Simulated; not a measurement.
# C₁₁ and C₁₂ of zinc-blende BP from biaxial (001) strain, with the critical thickness of a mismatched layer

## What is wanted

A boron phosphide layer grown on a (001) substrate of another lattice constant is stretched or compressed in its plane. Its designer needs the stress it carries and the thickness at which misfit dislocations begin to lower the energy. The stiffness constants $C_{11}$ and $C_{12}$ settle the first question and enter the second through Poisson's ratio. Both can be read from one computed series of strained layers, then tested on loadings that played no part in finding them.

## Elastic model

Hooke's law for a cubic crystal has three constants, $C_{11}$, $C_{12}$ and $C_{44}$. Equal strains $\varepsilon_\parallel$ along [100] and [010] cause no shear in the cube axes, so $C_{44}$ drops out. The layer is free along its normal:

$$\sigma_\perp=2C_{12}\varepsilon_\parallel+C_{11}\varepsilon_\perp=0 .$$

This fixes the strain ratio, and with it the in-plane stress per unit strain, the biaxial modulus:

$$D_{001}=-\frac{\varepsilon_\perp}{\varepsilon_\parallel}=\frac{2C_{12}}{C_{11}},\qquad M_{001}=C_{11}+C_{12}-\frac{2C_{12}^2}{C_{11}} .$$

Putting $C_{12}=D_{001}C_{11}/2$ into the second relation gives

$$C_{11}=\frac{M_{001}}{1+D_{001}/2-D_{001}^2/2}.$$

Linear elasticity is the approximation here. The next term in the stress goes as $\varepsilon^2$. In a least-squares slope through the origin it is weighted by $\sum\varepsilon^3$, which vanishes for strains of equal size and opposite sign.

## The constants

The inputs are a computed lattice constant and a chosen misfit. The starting structure came from the Crystallography Open Database and was relaxed with LDA.

| quantity | symbol | value | unit | origin |
| --- | --- | --- | --- | --- |
| cubic lattice constant, relaxed with LDA | $a_0$ | 4.4906 | Å | computed [1] |
| misfit to the substrate | $f$ | 1.3 | % | chosen condition |

[1] Computed: unnamed code, plane waves and PAW, LDA.

Series under biaxial strain in the (001) plane: imposed strain ε, free strain ε′ (along the normal) and mean in-plane stress σ (tension positive), both from their values at ε = 0 (computed: unnamed code, plane waves and PAW, LDA, atoms relaxed at each strain):

| ε (%) | ε′ (%) | σ (GPa) | ε² | ε·ε′ | ε·σ |
| --- | --- | --- | --- | --- | --- |
| −1.0 | 0.471 | −4.173 | 1.00 | −0.471 | 4.173 |
| 1.0 | −0.469 | 3.894 | 1.00 | −0.469 | 3.894 |
| sum |  |  | 2.00 | −0.940 | 8.067 |

The sums give

$$D_{001}=-\frac{-0.940}{2.00}=0.4700 .$$

Strains are in per cent, so the stress slope needs a factor of 100:

$$M_{001}=\frac{100\times8.067}{2.00}=403.4\ \text{GPa}.$$

The two constants follow:

$$C_{11}=\frac{403.4}{1+0.4700/2-0.4700^2/2}=358.7\ \text{GPa},$$

$$C_{12}=\frac{0.4700\times358.7}{2}=84.29\ \text{GPa}.$$

They do not share an error in $D_{001}$ equally. At fixed $M_{001}$,

$$\frac{\partial\ln C_{11}}{\partial\ln D}=\frac{0.4700\,(0.4700-0.5)}{1+0.4700/2-0.4700^2/2}=-0.013 .$$

The denominator is greatest at $D=1/2$, close to the value for BP, so $C_{11}$ hardly responds. $C_{12}$ takes almost the whole error.

## Predictions for other loadings

For stress along [001] with free sides, the condition of zero lateral stress gives

$$\nu=\frac{C_{12}}{C_{11}+C_{12}}=\frac{84.29}{358.7+84.29}=0.190 .$$

With $3B=C_{11}+2C_{12}=358.7+2\times84.29=527.3$ GPa, Young's modulus is

$$E_{001}=\frac{(C_{11}-C_{12})(C_{11}+2C_{12})}{C_{11}+C_{12}}=\frac{(358.7-84.29)\times527.3}{358.7+84.29}=326.6\ \text{GPa},$$

and the bulk modulus is $B=527.3/3=175.8$ GPa.

Separate runs applied these loadings directly.

Series under uniaxial stress along [001]: imposed strain ε, free strain ε′ (across the axis) and axial stress σ (tension positive), both from their values at ε = 0 (computed: unnamed code, plane waves and PAW, LDA, atoms relaxed at each strain):

| ε (%) | ε′ (%) | σ (GPa) | ε² | ε·ε′ | ε·σ |
| --- | --- | --- | --- | --- | --- |
| −1.0 | 0.195 | −3.255 | 1.00 | −0.195 | 3.255 |
| 1.0 | −0.184 | 3.269 | 1.00 | −0.184 | 3.269 |
| sum |  |  | 2.00 | −0.379 | 6.524 |

The same slope formulas, applied to this series, give the reference values of $E_{001}$ and $\nu$.

Volume series: pressure either side of rest (computed: unnamed code, plane waves and PAW, LDA, atoms relaxed at each volume):

| V/V₀ | P (GPa) |
| --- | --- |
| 0.980 | 3.687 |
| 1.020 | −3.352 |

Here the reference is $B=-\Delta P/\Delta\ln V$ between the two volumes. The rounding of the printed pressures can move its last digit by one.

## Stress and critical thickness

At the chosen misfit the linear law gives

$$\sigma=403.4\times\frac{1.300}{100}=5.24\ \text{GPa}.$$

For the thickness, the Matthews–Blakeslee model balances the misfit force on a threading 60° dislocation against the line tension of the misfit segment it leaves behind:

$$\frac{2G(1+\nu)}{1-\nu}\,f\,b\,h\cos\lambda=\frac{Gb^2(1-\nu\cos^2\alpha)}{4\pi(1-\nu)}\left[\ln\frac hb+1\right].$$

It assumes one layer on a thick substrate, isotropic elasticity, equal constants in both materials and free glide. The shear modulus $G$ cancels. With $\alpha=\lambda=60^\circ$,

$$h_c=A\left[\ln\frac{h_c}{b}+1\right],\qquad A=\frac{b(1-\nu/4)}{4\pi f(1+\nu)} .$$

The Burgers vector $\tfrac a2\langle110\rangle$ has length $b=4.4906/\sqrt2=3.175$ Å, so

$$A=\frac{3.175\,(1-0.190/4)}{4\pi\times0.01300\times(1+0.190)}=15.56\ \text{Å}.$$

The equation is solved by putting $h=5A$ into the right-hand side and feeding each result back in until the third figure settles.

Iteration h → A[ln(h/b) + 1], from h = 5A (arithmetic):

| step | h (Å) |
| --- | --- |
| 0 | 77.80 |
| 1 | 65.33 |
| 2 | 62.62 |
| 3 | 61.96 |
| 5 | 61.75 |

The fixed point is $h_c=6.17$ nm. A second root lies below one Burgers vector, where the continuum model has no meaning.

## How far the numbers hold

| quantity | this estimate | held against | unit | estimate less reference |
| --- | --- | --- | --- | --- |
| Young's modulus along [001] | 326.6 | 326.2 (a) | GPa | +0.40 (+0.1 %) |
| Poisson's ratio | 0.190 | 0.190 (a) | – | 0 (+0.0 %) |
| bulk modulus, against −ΔP/Δ ln V of the two volumes | 175.8 | 175.9 (b) | GPa | −0.10 (−0.1 %) |

(a) Full calculation: unnamed code, plane waves and PAW, LDA, atoms relaxed at each strain, slopes through the origin as in the table.

(b) Full calculation: unnamed code, plane waves and PAW, LDA, atoms relaxed at each volume.

The predictions agree with the direct runs. The free edges were relaxed to about 0.01 GPa, which divided by $C_{11}$ is a strain of about 0.003 %. In the biaxial series only the stretched layer kept such a residual. Averaged over the two rows, it makes $D_{001}$ too low by at most about 0.3 %, which matters at the level of the differences in the table. Since all runs use the same functional, the agreement confirms the tensor algebra and the relaxations, but not LDA, whose error enters both sides alike.

The layer stress also depends on the sign of the misfit. At 1 % strain the computed stress is 4.173 GPa in compression and 3.894 GPa in tension. Scaling the quadratic part to 1.3 % puts the stress near 5.5 GPa in compression and 5.0 GPa in tension.

The thickness is much less certain, and its doubt is not mainly elastic. The "+1" in the bracket stands for the dislocation core. The bracket is about 4, and changing it by one unit moves $h_c$ by about 2 nm once the logarithm has readjusted.

Anisotropy acts in a known direction. The [001] values used here imply $G=E_{001}/[2(1+\nu)]=(C_{11}-C_{12})/2$. With this $G$ the factor $2G(1+\nu)/(1-\nu)$ in the misfit force equals $M_{001}$, as it should for a cubic layer. The line tension, however, also involves the other cubic shear, $C_{44}$. In tetrahedral semiconductors that is usually the stiffer one, so the line tension is probably too low and $h_c$ too small.

## Answer and next step

For design, take $C_{11}\approx359$ GPa, $C_{12}\approx84$ GPa and $B\approx176$ GPa as LDA values, not tested against experiment here. At 1.3 % misfit, dislocations begin to pay at about 6 nm, with a doubt of a few nanometres. This is an equilibrium threshold, untested here; layers grown cold stay coherent well past it.

The next step is to obtain $C_{44}$ from the biaxial (111) or uniaxial [110] series, which have been computed but are not used here, and to put it into an anisotropic dislocation energy. That would probably raise $h_c$. Repeating the strain series with a gradient-corrected functional would probably lower the stiffness constants and the layer stress, but would change $h_c$ little, because the overall stiffness cancels.

Wall times in the study that this comes from, which may hold more runs than are used here (LDA, BP, 2 atoms, cutoff 420 eV), on shared hosts:

| run | k-mesh | hardware | runs | wall time |
| --- | --- | --- | --- | --- |
| cell relaxation | 10×10×10 | 4 threads of Arm Neoverse N1 | 1 | 3.3 s |
| cell relaxation | 12×12×12 | 4 threads of Arm Neoverse N1 | 17 | 3.5 to 11 s each |
| DFPT phonons | 12×12×12 | 4 threads of Arm Neoverse N1 | 17 | 17 to 56 s each |
| cell relaxation | 10×10×10 | 4 threads of Arm Neoverse V2 | 1 | 1.9 s |
| cell relaxation | 12×12×12 | 4 threads of Arm Neoverse V2 | 17 | 1.8 to 9.2 s each |
| DFPT phonons | 12×12×12 | 4 threads of Arm Neoverse V2 | 17 | 7.6 to 31 s each |
| cell relaxation | 10×10×10 | 4 threads of Arm Neoverse V1 | 1 | 2.5 s |
| cell relaxation | 12×12×12 | 4 threads of Arm Neoverse V1 | 1 | 2.3 s |
| DFPT phonons and Raman tensors | 12×12×12 | 4 threads of Arm Neoverse V1 | 1 | 29 s |
| SCF | 12×12×12 | 4 threads of Arm Neoverse V1 | 9 | 0.68 to 0.74 s each |
| DFPT phonons | 12×12×12 | 4 threads of Arm Neoverse V1 | 9 | 11 s each |
